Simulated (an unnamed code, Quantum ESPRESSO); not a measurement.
# PrTe (Fm-3m): zone-centre phonons, part 2 of 2

Wanted: the vibrations of PrTe (Fm-3m) at Γ, by two programs.

Quantum ESPRESSO 7.5; DFT PBEsol, scalar-relativistic, plane waves, PseudoDojo norm-conserving, 4f in core pseudopotentials.

So far. Step 5 (Zone-centre response): The acoustic modes at Γ come out as far as 2.7 cm⁻¹ from zero, where they should vanish, a small numerical error. The relaxed cell has a = 6.303 Å (conventional setting).

### 6. Modes with the sum rule

A rigid shift of the crystal must cost nothing, but grids and finite bases break this; the acoustic sum rule is imposed before the matrix is diagonalised again.

Contents of dynmat.in:

```
&input
   fildyn = 'g.dyn'
   asr = 'simple'
/
```

Launch:

```sh
$ dynmat.x -in dynmat.in > dynmat.out
```

Numbers of over 12 decimals in the logs are rounded to 6 here.

The log of the run:

```text
[banner, memory and clock lines left out]
Program DYNMAT v.7.5

     Reading Dynamical Matrix from file g.dyn
     ...Force constants read
     ...epsilon and Z* not read (not found on file)
     A direction for q was not specified:TO-LO splitting will be absent

     Polarizability (A^3 units)
     multiply by 1.000000 for Clausius-Mossotti correction
         0.000000    0.000000    0.000000
         0.000000    0.000000    0.000000
         0.000000    0.000000    0.000000

     IR activities are in (D/A)^2/amu units

# mode   [cm-1]    [THz]      IR
    1     -0.00   -0.0000    0.0000
    2     -0.00   -0.0000    0.0000
    3      0.00    0.0000    0.0000
    4    155.65    4.6661    0.0000
    5    155.65    4.6661    0.0000
    6    155.65    4.6661    0.0000
```

Hardware: 1 thread of Arm Neoverse V1, shared host.

Numbers from this step:

| Property | Result |
| --- | --- |
| highest optical zone-centre mode (no LO-TO term) | 155.7 cm⁻¹ |
| lowest optical zone-centre mode | 155.7 cm⁻¹ |

Zone-centre frequencies as printed; negative means imaginary. Modes:

```csv
mode,frequency (cm⁻¹)
1,0
2,0
3,0
4,155.7
5,155.7
6,155.7
```

The rule moves no optical mode by more than 0.1 cm⁻¹.

### 7. Sum rules set otherwise (asr no)

Without the rule the raw error of the acoustic modes shows.

Contents of dynmat.in:

```
&input
   fildyn = 'g.dyn'
   asr = 'no'
/
```

Launch:

```sh
$ dynmat.x -in dynmat.in > dynmat.out
```

The log of the run:

```text
[banner, memory and clock lines left out]
Program DYNMAT v.7.5

     Reading Dynamical Matrix from file g.dyn
     ...Force constants read
     ...epsilon and Z* not read (not found on file)
     A direction for q was not specified:TO-LO splitting will be absent

     Polarizability (A^3 units)
     multiply by 1.000000 for Clausius-Mossotti correction
         0.000000    0.000000    0.000000
         0.000000    0.000000    0.000000
         0.000000    0.000000    0.000000

     IR activities are in (D/A)^2/amu units

# mode   [cm-1]    [THz]      IR
    1     -2.74   -0.0823    0.0000
    2     -2.74   -0.0823    0.0000
    3     -2.74   -0.0823    0.0000
    4    155.62    4.6654    0.0000
    5    155.62    4.6654    0.0000
    6    155.62    4.6654    0.0000
```

Read from the output:

* highest optical zone-centre mode (no LO-TO term): 155.6 cm⁻¹
* lowest optical zone-centre mode: 155.6 cm⁻¹

Zone-centre frequencies as printed; negative means imaginary. Modes:

```csv
mode,frequency (cm⁻¹)
1,-2.74
2,-2.74
3,-2.74
4,155.6
5,155.6
6,155.6
```

Against the first rule no mode moves by more than 2.8 cm⁻¹.

### 8. Sum rules set otherwise: a sum rule for molecules or wires on a crystal

This rule also removes rotations, which suits molecules and not a crystal; it is tried to see the harm.

Contents of dynmat.in:

```
&input
   fildyn = 'g.dyn'
   asr = 'zero-dim'
/
```

Launch:

```sh
$ dynmat.x -in dynmat.in > dynmat.out
```

The log of the run:

```text
[banner, memory and clock lines left out]
Program DYNMAT v.7.5

     Reading Dynamical Matrix from file g.dyn
     ...Force constants read
     ...epsilon and Z* not read (not found on file)
     Acoustic Sum Rule: || Z*(ASR) - Z*(orig)|| =    0.000000E+00
     Acoustic Sum Rule: ||dyn(ASR) - dyn(orig)||=    3.471643E-01
     A direction for q was not specified:TO-LO splitting will be absent

     Polarizability (A^3 units)
     multiply by 1.000000 for Clausius-Mossotti correction
         0.000000    0.000000    0.000000
         0.000000    0.000000    0.000000
         0.000000    0.000000    0.000000

     IR activities are in (D/A)^2/amu units

# mode   [cm-1]    [THz]      IR
    1     -0.00   -0.0000    0.0000
    2     -0.00   -0.0000    0.0000
    3      0.00    0.0000    0.0000
    4      0.00    0.0000    0.0000
    5      0.00    0.0000    0.0000
    6    155.62    4.6654    0.0000
```

The program raised no error, yet the settings are not those of a careful run.

The fault: a sum rule for molecules or wires on a crystal; 2 optical modes are projected out to zero frequency, as if they were rotations.

For a crystal the rule has to be 'simple' or 'crystal'.

Zone-centre frequencies as printed; negative means imaginary. Modes:

```csv
mode,frequency (cm⁻¹)
1,0
2,0
3,0
4,0
5,0
6,155.6
```

### 9. Cross-check with the unnamed code

The same cell goes through another code at the same cutoff. The potentials differ. Its k mesh is centred on Γ.

This step: DFT PBEsol, scalar-relativistic, plane waves, norm-conserving pseudopotentials, 4f in core (unnamed code).

Contents of input.yaml:

```yaml
crystal:
  lattice:
    - [-3.1516746357, 0.0, 3.1516746357]
    - [0.0, 3.1516746357, 3.1516746357]
    - [-3.1516746357, 3.1516746357, 0.0]
  atoms:
    - { symbol: Pr, position: [0.0, 0.0, 0.0] }
    - { symbol: Te, position: [0.5, 0.5, 0.5] }
kpoints:
  mp_grid: { grid: [8, 8, 8] }
hamiltonian:
  xc: pbesol
  pseudopotentials:
    kind: nc
    paw: { Pr: "pseudopotentials/pbe/nc/lanthanide_3plus/Pr.nc.paw" }
    accuracy: standard
scf:
  occupations: { method: cold, width: 0.27211 }
output:
  eigenvalues: true
basis:
  ecutwfc: 925.187
phonons:
  method: dfpt
```

Launch:

```sh
$ dft run input.yaml --threads 4 --pin off --max-ram 8192MiB --backend cpu --events-out ev --progress --plain --runs-dir out
```

The log of the run:

```text
Warning: basis.ecutwfc = 925.187 eV is below the records' recommended 1120 eV, and the density's cutoff is lower with it unless basis.ecutrho_ratio is high enough to keep the records' density cutoff: compare with a run at a higher cutoff
Warning: <dir> the record states the generating functional pbe (its physics header spells it `PBE`), which answers neither for hamiltonian.xc's functional nor for the pbesol family's — results may be inconsistent (PPs are generated against a specific XC)
Engine: dft, aarch64-unknown-linux-gnu
Pseudopotentials: kind: nc
Pseudopotential: Pr, nc, valence charge 11, recommended cutoff 653.07327 eV (normal), <dir>
Pseudopotential: Te, nc, valence charge 16, recommended cutoff 1120 eV (normal), Te.nc.paw (PseudoDojo's, or run here from an input of PseudoDojo's; its table is named by hamiltonian.pseudopotentials.accuracy)
Functional definition: PBEsol
  exchange = pbesol_x
  correlation = pbesol_c
Crystal: 2 atoms, lattice volume = 62.612 Å³
Basis set: ecut = 925.187 eV, 4015 PW (Γ), exchange–correlation on 90×90×90 points (8 copies of the dense FFT grid, shifted against one another)
Bands: 18, of which v1, the nominal top of the filled ones, is band 14 counted from 1 (13 counted from 0)
Symmetry: 48 space group operations
k-points: 59 of 512 (irreducible under 8 space group operations, time reversal used)
Non-local potential: Pr, projectors of the file, l = 0: 2, l = 1: 2, l = 2: 2, l = 3: 1
Non-local potential: Te, projectors of the file, l = 0: 3, l = 1: 2, l = 2: 2, l = 3: 2
Initial density: superposition of atomic densities (chi_scale 0.1, normalization cell, long waves kept (reshape's long-wave potential 0.00 eV rms))
Initial wavefunctions: pseudopotential atomic-orbital guess
Functional: x = pbesol(κ = 0.804, μ = 0.123457), c = pbesol(β = 0.046)
SCF iter   1: F=—  HF=-3850.793031 eV  |F-HF|=—  |Δ(HF+E_count)|=         —  Δρ=3.72e-2  dr2=1.76e0  ethr=3.10e-3  ⟨swp⟩=5.8  Hψ=12216  notcnv=0
automatic band count: the SCF goes on with 22 bands, as 18 were too few: the levels above may hold too much charge
preconditioner: auto → Kerker (q_TF=auto, 2.371 Å⁻¹)  [metal: Δε(μ)=0.072 eV  Ē_g=9.121 eV  σ=0.272 eV  W_gap=0.18  n_scr=14 (ndim 8)  ℏωp=14.1 eV  f_vac=0.000  D(μ)=1.25/eV (n_scr^D=8)]
SCF iter   2: F=—  HF=-3850.312563 eV  |F-HF|=—  |Δ(HF+E_count)|=   4.80e-1  S|Δr|=    0.00e0  Δρ=1.93e-2  dr2=4.83e-1  ethr=3.10e-3  ⟨swp⟩=2.0  Hψ=1969  notcnv=0  defer=90
SCF iter   3: F=—  HF=-3850.131078 eV  |F-HF|=—  |Δ(HF+E_count)|=   1.81e-1  S|Δr|=    0.00e0  Δρ=2.68e-3  dr2=3.76e-3  ethr=1.79e-3  ⟨swp⟩=3.0  Hψ=2192  notcnv=0  defer=94
SCF iter   4: F=—  HF=-3850.130206 eV  |F-HF|=—  |Δ(HF+E_count)|=   8.72e-4  S|Δr|=    0.00e0  Δρ=9.21e-4  dr2=4.34e-4  ethr=1.39e-5  ⟨swp⟩=2.3  Hψ=2274  notcnv=0  defer=131
SCF iter   5: F=—  HF=-3850.130110 eV  |F-HF|=—  |Δ(HF+E_count)|=   9.64e-5  S|Δr|=    0.00e0  Δρ=1.91e-4  dr2=3.80e-5  ethr=1.61e-6  ⟨swp⟩=2.1  Hψ=1441  notcnv=0  defer=131
SCF iter   6: F=—  HF=-3850.130107 eV  |F-HF|=—  |Δ(HF+E_count)|=   3.24e-6  S|Δr|=    0.00e0  Δρ=3.93e-5  dr2=8.25e-7  ethr=1.41e-7  ⟨swp⟩=2.0  Hψ=1469  notcnv=0  defer=131
SCF iter   7: F=—  HF=-3850.130022 eV  |F-HF|=—  |Δ(HF+E_count)|=   8.44e-5  S|Δr|=    0.00e0  Δρ=7.17e-6  dr2=1.96e-8  ethr=3.05e-9  ⟨swp⟩=2.0  Hψ=1734  notcnv=0  defer=144
SCF iter   8: F=—  HF=-3850.130022 eV  |F-HF|=—  |Δ(HF+E_count)|=   4.19e-9  S|Δr|=    0.00e0  Δρ=1.40e-6  dr2=7.87e-10  ethr=7.27e-11  ⟨swp⟩=2.4  Hψ=1796  notcnv=0  defer=144
SCF iter   9: F=—  HF=-3850.130022 eV  |F-HF|=—  |Δ(HF+E_count)|=  4.34e-10  S|Δr|=    0.00e0  Δρ=2.05e-7  dr2=1.36e-11  ethr=2.92e-12  ⟨swp⟩=2.2  Hψ=1772  notcnv=0  defer=144
SCF iter  10: F=-3850.130022 eV  HF=-3850.130022 eV  |F-HF|=1.82e-12  |Δ(HF+E_count)|=  2.27e-12  S|Δr|=    0.00e0  Δρ=1.78e-8  dr2=1.48e-13  ethr=1.00e-12  ⟨swp⟩=12.9  Hψ=6917  notcnv=0
SCF 1 converged in 10 iterations: F = -3850.130022 eV  dr2 = 1.48e-13
DFPT response loops at Γ: preconditioner auto → Kerker (q_TF=auto, 2.371 Å⁻¹) (partly filled bands, converged f_vac=0.000); β = 1.00, the filter's whole step (`scf.mixing.beta` (0.50) is not read by the response loops under this deck's `scf.mixing.preconditioner`; to damp them name `kerker` or `kerker_dos`, under which they read `scf.mixing.beta`, and type it under 1.00, their step now; both keys bind the ground state too); Broyden in place of MSR1
SCF converged after 10 iterations
Stability not checked: this state was not tested for a lower state beside it, because cold or Methfessel-Paxton smearing, or corrected tetrahedra, fill the levels in a way that the test cannot read (fill_not_monotonic; see scf.lower_state_search)
Free energy (F): -3850.130022 eV
Harris-Foulkes:  -3850.130022 eV  (|F-HF|=1.82e-12)
Internal energy: -3850.119429 eV  (E = F + TS)
E sigma→0 (E₀):  -3850.126491 eV
Entropy (-TS):   -0.010593 eV (-5.296 meV/atom)
Fermi energy:    12.195240 eV
--- Per-component energies (eV) ---
  E_band       = -284.938582
  E_kinetic    = 1781.157878
  E_local      = -2424.363741  (includes V_loc(G=0)·N_el)
  E_nonlocal   = -742.672504
  E_hartree    = 842.802206
  E_xc         = -894.580688
  E_vxc        = -584.664629  (∫ρ·V_xc dr)
  E_ewald      = -2412.462580
  E_smearing   = -0.010593  (= −TS)
  E_closure    = 0.000000  (closes the sum)
  Σ components = -3850.130022   (vs F -3850.130022, Δ=0.00e0)
--- Band table (eV; the first three rows and the last of 59) ---
  k-point 0: bands = [... 10 lower, 10.1321, 10.1321, 10.1321, 11.8754, 11.8754, 11.8754, 12.5244, 12.5244, ... 4 higher]
  k-point 1: bands = [... 10 lower, 9.2280, 9.5722, 9.5722, 12.1240, 12.1256, 12.1256, 13.3306, 13.3306, ... 4 higher]
  k-point 2: bands = [... 10 lower, 7.8841, 8.7783, 8.7783, 12.4722, 12.7265, 12.7265, 14.9422, 14.9422, ... 4 higher]
  k-point 58: bands = [... 10 lower, 8.0827, 9.4016, 9.4016, 10.2560, 13.5259, 14.7243, 14.9686, 14.9686, ... 4 higher]
--- Phonons (Γ-DFPT): 2 representative perturbations + reference, on 59 of 512 k-points (Σ response iterations 6) ---
  k mesh reduced under 8 symmetry operations, with k and −k counted as one. Each operation leaves every solved perturbation unchanged. A smaller set is not used because it would not reduce the number of displacements times k-points to solve
  ASR residual: 4.617e-5 → 0.000e0 eV/Å²; symmetrization residual: 5.192e-5 eV/Å²
  ASR residual per site (eV/Å²): 3.75e-5 4.62e-5
  Γ frequencies (cm⁻¹): 0.00 0.00 0.00 155.28 155.28 155.28
  non-analytic LO–TO correction: not included (Born effective charges unavailable; polar crystals: no LO–TO splitting at Γ)
```

The job ended after 17 s (4 threads; peak memory 1.1 GiB; 64 s of CPU time).

This step gave:

```yaml
sum_rule_residual_before_enforcement: 4.62e-5 eV/Å²
highest_optical_zone_centre_mode_no_lo_to_term: 155.3 cm⁻¹
lowest_optical_zone_centre_mode: 155.3 cm⁻¹
```

### 10. The two compared: QE PseudoDojo and the unnamed code, library NC

Worked out from the results:

| Quantity | Value |
| --- | --- |
| root-mean-square difference | 0.37 cm⁻¹ |
| largest difference | 0.37 cm⁻¹ |

Frequencies side by side, by row:

```csv
q (reciprocal lattice),mode,QE PseudoDojo (cm⁻¹),"unnamed code, library NC (cm⁻¹)"
0 0 0,1,0,0
0 0 0,2,0,0
0 0 0,3,0,0
0 0 0,4,155.7,155.3
0 0 0,5,155.7,155.3
0 0 0,6,155.7,155.3
```

At the zone centre the largest difference (acoustic modes at Γ apart) is 0.2 % of the highest mode.

### 11. What came out

```yaml
space_group_after_relaxation: Fm-3m
volume_per_atom: 31.3 Å³
highest_optical_zone_centre_mode_no_lo_to_term: 155.7 cm⁻¹
imaginary_optical_modes_at_the_zone_centre_no_q_mesh_in_this_session: none
largest_difference_from_dft_library_nc: 0.37 cm⁻¹
```

What this shows: At the PBEsol level the optical modes of PrTe (Fm-3m) at the zone centre lie at 156 cm⁻¹. QE PseudoDojo and the unnamed code, library NC agree to 0.37 cm⁻¹ (0.2 % of the highest mode compared) on all solved modes but the acoustic ones at Γ, without the LO-TO term. These are harmonic frequencies at zero temperature: anharmonic shifts and linewidths and thermal expansion are left out. Spin-orbit coupling is left out, which can matter for the heavy elements here. In a metal the frequencies hang on the k mesh and the smearing, most of all near Kohn anomalies. The runs are without spin polarisation, although the cell has an odd electron count or an open d or f shell, so a magnetic state was not tested. The 4f electrons are frozen in the core as for a trivalent ion, in files made for PBE, so their moments and any magnetic order are left out. The relaxation ran at 68 Ry, under the 82 Ry recommended for these files; the stress of so short a basis can leave the cell about one per cent too small. The unnamed code warns that the cutoff lies 17 % under the one recommended for these files; agreement at one cutoff is not convergence. The total energies of the two programs lie far apart, so at least one potential file in the unnamed code's library differs from the published one read by the first program.

[Host names and launcher messages were left out of these logs when they were recorded.]

[Logs are printed without paths, hosts, clocks, repeated set-up lines and the standing remarks that a program may print on its own settings, such as how far it seeks lower states.]

[Hosts, paths, dates, database ids (printed as entryN), source tags and the programs' standing remarks are cut or masked in the printed files.]
